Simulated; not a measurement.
# The vacancy V_F in NaF (Fm-3m) at charge −1, part 2 of 2

One charge state (−1) of a vacancy in NaF (Fm-3m), run in a cell of 54 host atoms with 1 F taken out.

Plane-wave PAW DFT, PBEsol, HSE06 and PBE0 form with 0.526 exact exchange; relaxation and single points of a defect supercell at fixed charge in a uniform background.

So far: Set-up; Geometry, PBEsol; Relaxation, HSE06.

### 4. Single point on the relaxed structure

Level of this step: plane-wave PAW DFT, HSE06; single point of a supercell at fixed charge in a uniform background.

This run also reports how far each state near the gap is spread.

qm1.hyb/input.yaml reads:

```yaml
crystal:
  checkpoint: "../qm1.hrelax.run"
  host: checkpoint
total_charge: -1
basis:
  ecutwfc: 420
  xc_grid: 2
hamiltonian:
  xc: hse06
kpoints:
  mp_grid: { grid: [1, 1, 1] }
scf:
  occupations: { method: fixed }
  max_iter: 60
output:
  forces: true
  charged_corrections:
    epsilon: 1.9
    static_epsilon: 5.29
    defect_position: [0.5, 0.5, 0.5]
  eigenvalues: true
  eigenstates: { localisation: true }
checkpoint:
  read: "../qm1.hrelax.run"
  write: "../qm1.hyb.run"
  compress: false
  write_wavefunctions: false
  write_every: 100000
```

Started as:

```sh
> dft run input.yaml --threads 32 --pin off --max-ram 84787MiB --backend cuda --events-out ev --progress --plain --runs-dir out --max-vram 78GiB
```

Numbers of over 12 decimals in the logs are rounded to 6 here.

The log of the run:

```text
[...]
GPU FFT provider: cuFFT
GPU libraries: cuBLAS 13.8.1, cuFFT 12.4.0, cuSOLVER 12.3.2
[...]
Crystal: 53 atoms, lattice volume = 668.870 Å³
Basis set: ecut = 420 eV, 13107 PW (Γ), exchange–correlation on 144×144×144 points (8 copies of the dense FFT grid, shifted against one another)
Bands: 266, of which v1, the nominal top of the filled ones, is band 213 counted from 1 (212 counted from 0)
Symmetry: 1 space group operations
[...]
k-points: 1
[...]
Stability of the state it starts from, as read at its close in the unpolarized treatment: not read, because the functional holds exact exchange (a hybrid, or Hartree-Fock), whose exchange loop this test does not read (fock_operator)
[...]
GPU buffer pool allocated for 373248 grid points (all kernels)
[...]
Frozen-core exchange: fock
[...]
SCF iter   2: F=-61212.056337 eV  HF=-61212.056337 eV  |Δ(HF+E_count)|=   1.54e-8  Δρ=1.39e-6  dr2=9.76e-9  Hψ=726
SCF 1 converged in 2 iterations: F = -61212.056337 eV  dr2 = 9.76e-9
[...]
hybrid outer 1: dexx = +2.555e-9 eV, tail = 2.14e-8 eV
[...]
SCF 2 converged in 3 iterations: F = -61212.056337 eV  dr2 = 1.65e-10
[...]
Free energy (F): -61212.056337 eV
[...]
Internal energy: -61212.056337 eV  (E = F + TS)
E sigma→0 (E₀):  -61212.056337 eV
Fermi energy:    6.281007 eV
[...]
--- Forces (eV/Å), atoms counted from 1 ---
  atom   1  Na    -0.00009784     0.00005146     0.00013921
  atom   2  F      0.00147242     0.00128822     0.00122365
  [... 4 atoms left out ...]
  [... 47 more lines of this table ...]
  max |Σ_I F_I| component: 2.79e-4 eV/Å
--- Charged-cell corrections in eV (Makov–Payne, q = -1.000 e, ε = 1.900 of the electrons, 5.290 with the ions) ---
[...]
E_corr1          = +1.251489  (monopole, q²α_M/2εL)
  F Makov-Payne    = n/a  (the rows are of the electrons' constant alone; dft place-levels tells what screens the charge)
[...]
--- Band table (eV) ---
[...]
```

Elapsed: 2.5 s, on 1 × NVIDIA GB200 with 32 threads of Arm Neoverse V2, shared host; peak memory 1.3 GiB.

The column dr2 measures how far the density is from self-consistency, as an energy; F and HF (Harris–Foulkes) agree once it is small.

From eigenstates.tsv, first k-point; energies on the run's zero. The participation number counts the atoms that a state is spread over, of 53; bands count from 0.

| spin | band | energy (eV) | occupation | participation | largest share on | share |
| --- | --- | --- | --- | --- | --- | --- |
| both | 207 | -0.916 | 2.00 | 12.4 | F26 | 0.16 |
| both | 208 | -0.916 | 2.00 | 12.6 | F24 | 0.12 |
| both | 209 | -0.800 | 2.00 | 25.5 | F22 | 0.05 |
| both | 210 | -0.800 | 2.00 | 25.4 | F16 | 0.05 |
| both | 211 | -0.800 | 2.00 | 25.5 | F33 | 0.05 |
| both | 212 | 6.281 | 2.00 | 13.6 | Na28 | 0.11 |
| both | 213 | 8.458 | 0.00 | 44.0 | Na28 | 0.04 |
| both | 214 | 10.089 | 0.00 | 24.7 | Na28 | 0.08 |
| both | 215 | 10.089 | 0.00 | 23.5 | Na34 | 0.08 |
| both | 216 | 10.090 | 0.00 | 24.5 | Na28 | 0.08 |
| both | 217 | 10.678 | 0.00 | 28.8 | F51 | 0.05 |

Under HSE06 at the zone centre alone, the highest filled state is spread over 14 of 53 atoms, and the lowest empty one, 2.18 eV above it, is spread over 44 of 53 atoms.

### 5. Single point

The energy is taken again at one point at (¼, ¼, ¼), on the same structure.

The sampling is now one point at (¼, ¼, ¼).

qm1.hybq/input.yaml, as its differences from qm1.hyb/input.yaml of step 4:

```diff
@@ -10,3 +10,3 @@
 kpoints:
-  mp_grid: { grid: [1, 1, 1] }
+  mp_grid: { grid: [1, 1, 1], shift: [0.25, 0.25, 0.25] }
 scf:
@@ -21,6 +21,5 @@
   eigenvalues: true
-  eigenstates: { localisation: true }
 checkpoint:
   read: "../qm1.hrelax.run"
-  write: "../qm1.hyb.run"
+  write: "../qm1.hybq.run"
   compress: false
```

The log of the run:

```text
[...]
Warning: kpoints.mp_grid.shift: disabling space-group detection — at a shift other than 0 and half a step a hybrid functional's run that is held to the crystal's symmetry can end above its lowest state, and by default nothing tells of it, so the full k-mesh [...]
[...]
GPU FFT provider: cuFFT
GPU libraries: cuBLAS 13.8.1, cuFFT 12.4.0, cuSOLVER 12.3.2
[...]
Crystal: 53 atoms, lattice volume = 668.870 Å³
Basis set: ecut = 420 eV, 13107 PW (Γ), exchange–correlation on 144×144×144 points (8 copies of the dense FFT grid, shifted against one another)
Bands: 266, of which v1, the nominal top of the filled ones, is band 213 counted from 1 (212 counted from 0)
Symmetry: 1 space group operations
k-points: 1
[...]
GPU buffer pool allocated for 373248 grid points (all kernels)
[...]
SCF iter   5: F=-61211.612933 eV  HF=-61211.613076 eV  |Δ(HF+E_count)|=   7.40e-4  Δρ=1.64e-4  dr2=2.01e-4  Hψ=1225
[...]
SCF iter   6: F=-61211.898342 eV  HF=-61211.898356 eV  |Δ(HF+E_count)|=   1.41e-4  Δρ=5.87e-5  dr2=3.08e-5  Hψ=693
SCF 2 stopped early in 6 iterations: F = -61211.898342 eV  dr2 = 3.08e-5
[...]
hybrid outer 1: dexx = +9.879e-2 eV, tail = 2.11e-4 eV
SCF iter   1: F=—  HF=-61211.898288 eV  |Δ(HF+E_count)|=         —  Δρ=5.57e-5  dr2=2.42e-5  Hψ=666
[...]
SCF iter   5: F=-61211.898283 eV  HF=-61211.898283 eV  |Δ(HF+E_count)|=   2.86e-7  Δρ=4.64e-6  dr2=8.55e-8  Hψ=722
SCF 3 converged in 5 iterations: F = -61211.898283 eV  dr2 = 8.55e-8
[...]
Free energy (F): -61211.898283 eV
[...]
Internal energy: -61211.898283 eV  (E = F + TS)
E sigma→0 (E₀):  -61211.898283 eV
Fermi energy:    6.482082 eV
[...]
--- Forces (eV/Å), atoms counted from 1 ---
  atom   1  Na    -0.00009845     0.00005177     0.00014084
  atom   2  F      0.00218855     0.00200334     0.00193532
  [... 4 atoms left out ...]
  [... 47 more lines of this table ...]
  max |Σ_I F_I| component: 2.88e-4 eV/Å
[...]
E_corr1          = +1.251489  (monopole, q²α_M/2εL)
[...]
--- Band table (eV) ---
[...]
```

Elapsed: 4.6 s, on 1 × NVIDIA GB200 with 32 threads; peak memory 1.7 GiB; 11 s of CPU time.

Under HSE06 at one point at (¼, ¼, ¼) the largest force component on this structure is 0.07 eV/Å. Filled and empty levels lie 2.00 eV apart.

### 6. Single point on the relaxed structure, PBE0 form with 0.526 exact exchange

PBE0 form with 0.526 exact exchange on the same structure is run to see how far the result rests on the functional; the sampling changes too, to the zone centre alone, so differences hold both changes.

The sampling is now the zone centre alone.

qm1.hyb2/input.yaml, as its differences from qm1.hybq/input.yaml of step 5:

```diff
@@ -8,5 +8,5 @@
 hamiltonian:
-  xc: hse06
+  xc: { preset: pbe0, exx: 0.526 }
 kpoints:
-  mp_grid: { grid: [1, 1, 1], shift: [0.25, 0.25, 0.25] }
+  mp_grid: { grid: [1, 1, 1] }
 scf:
@@ -23,3 +23,3 @@
   read: "../qm1.hrelax.run"
-  write: "../qm1.hybq.run"
+  write: "../qm1.hyb2.run"
   compress: false
```

The log of the run:

```text
[...]
Warning: checkpoint.read: hamiltonian.xc differs: saved hse06, current {"exchange":"pbe","correlation":"pbe","exx":{"coeff":0.526,"omega":null}}; the SCF iterates under this deck's functional from the saved state
Warning: checkpoint.read: where the exact-exchange loop starts from the saved orbitals it accepts no state on its first cycle, because this run solves another Hamiltonian than the state is shown to have been converged in: a small first step does not show that [...]
[...]
GPU FFT provider: cuFFT
GPU libraries: cuBLAS 13.8.1, cuFFT 12.4.0, cuSOLVER 12.3.2
[...]
Crystal: 53 atoms, lattice volume = 668.870 Å³
Basis set: ecut = 420 eV, 13107 PW (Γ), exchange–correlation on 144×144×144 points (8 copies of the dense FFT grid, shifted against one another)
Bands: 266, of which v1, the nominal top of the filled ones, is band 213 counted from 1 (212 counted from 0)
Symmetry: 1 space group operations
[...]
k-points: 1
[...]
hybrid outer 1: dexx = +2.899e-1 eV, tail = 7.57e-4 eV
[...]
SCF iter   1: F=—  HF=-61228.903918 eV  |Δ(HF+E_count)|=         —  Δρ=9.62e-5  dr2=2.32e-5  Hψ=667
[...]
SCF iter   6: F=-61228.903925 eV  HF=-61228.903925 eV  |Δ(HF+E_count)|=   1.75e-8  Δρ=6.51e-7  dr2=1.31e-9  Hψ=695
SCF 2 converged in 6 iterations: F = -61228.903925 eV  dr2 = 1.31e-9
[...]
SCF 3 converged in 4 iterations: F = -61228.903929 eV  dr2 = 9.31e-10
[...]
Free energy (F): -61228.903929 eV
[...]
Internal energy: -61228.903929 eV  (E = F + TS)
E sigma→0 (E₀):  -61228.903929 eV
Fermi energy:    5.460407 eV
[...]
--- Forces (eV/Å), atoms counted from 1 ---
  atom   1  Na    -0.00010376     0.00002239     0.00014734
  atom   2  F     -0.00209226    -0.00231479    -0.00238077
  [... 4 atoms left out ...]
  [... 47 more lines of this table ...]
  max |Σ_I F_I| component: 4.23e-5 eV/Å
[...]
E_corr1          = +1.251489  (monopole, q²α_M/2εL)
[...]
--- Band table (eV) ---
[...]
```

Elapsed: 3.8 s, on 1 × NVIDIA GB200 with 32 threads; peak memory 1.5 GiB.

Under PBE0 form with 0.526 exact exchange at the zone centre alone the largest force component on this structure is 0.09 eV/Å. Filled and empty levels lie 4.19 eV apart, against 2.18 eV under HSE06 at the same k-points.

From the caveats of place-levels on the PBE0 form with 0.526 exact exchange run of this state at the zone centre alone, each cut to its opening words:

- charge −1: how wide its charge is, is not read beside other atoms or cores, and a band state would take no correction
- charge −1: its only k-point is the zone centre, where a defect's energies can be off by tenths of an eV or more
- charge −1: its alignment with the host at atomic sites is doubtful: the cell is too small to show whether the defect's potential has decayed: take a larger one
- charge −1: the host's ions (past the first shell or, of a walk that freed a part, those that it held) aren't shown at rest: they stand up to 0.063 Å off their sites, 1.12 [...]

### 7. Summary of results

```json
{
 "charge": "−1",
 "total moment": "none, the run has no spin polarisation",
 "energy gained in the first finished relaxation of this state as set up": "0.29 eV, from the randomly displaced start",
 "largest displacement from the ideal sites (HSE06)": "0.06 Å, counted against the far atoms",
 "atoms nearest to the centre (HSE06)": "Na 2.32, Na 2.32, Na 2.32, Na 2.32, Na 2.33, Na 2.33 Å",
 "correction by place-levels, image charge and alignment (PBE0 form with 0.526 exact exchange)": "0.51 eV",
 "highest filled state at the first k-point": "spread over 14 of 53 atoms",
 "lowest empty state at the first k-point": "2.18 eV above it, spread over 44 of 53 atoms"
}
```

**Reading.** At charge −1 the cell relaxes by 0.29 eV from its start (a figure that depends in part on that start) in its first finished relaxation; after the last one (HSE06) atoms stand up to 0.06 Å from the ideal sites; at the first k-point the highest filled state is spread over 14 of 53 atoms and the lowest empty one lies 2.18 eV above it. place-levels (PBE0 form with 0.526 exact exchange) holds charge −1 at 0 μB, and puts (0/−1) at 10.93 eV above the valence top, with a gap of 12.63 eV. The energy fell by 0.294 eV from the randomly displaced start; against the sites as typed, F16 ends farthest off, by 0.05 Å, once the mean shift is taken out. Under HSE06, first to last step the energy falls by 0.007 eV; the largest move, 0.016 Å, is that of F43. Limits: sampling at the zone centre alone can move energies of charged and open-shell states by tenths of an eV or more in cells of this size; the structures are those of HSE06.

[Logs are printed without paths, hosts, clocks, repeated set-up lines and the standing remarks that a program may print on its own settings, such as how far it seeks lower states.]

[Hosts, paths, dates, database ids (printed as entryN), source tags and the programs' standing remarks are cut or masked in the printed files.]

[A defect's name tells the site on which it was built; relaxed atoms can leave that site.]

[For some hosts the program warned that the k-mesh of the response run may be too coarse for force constants and the static dielectric constant; such warnings are not shown here.]
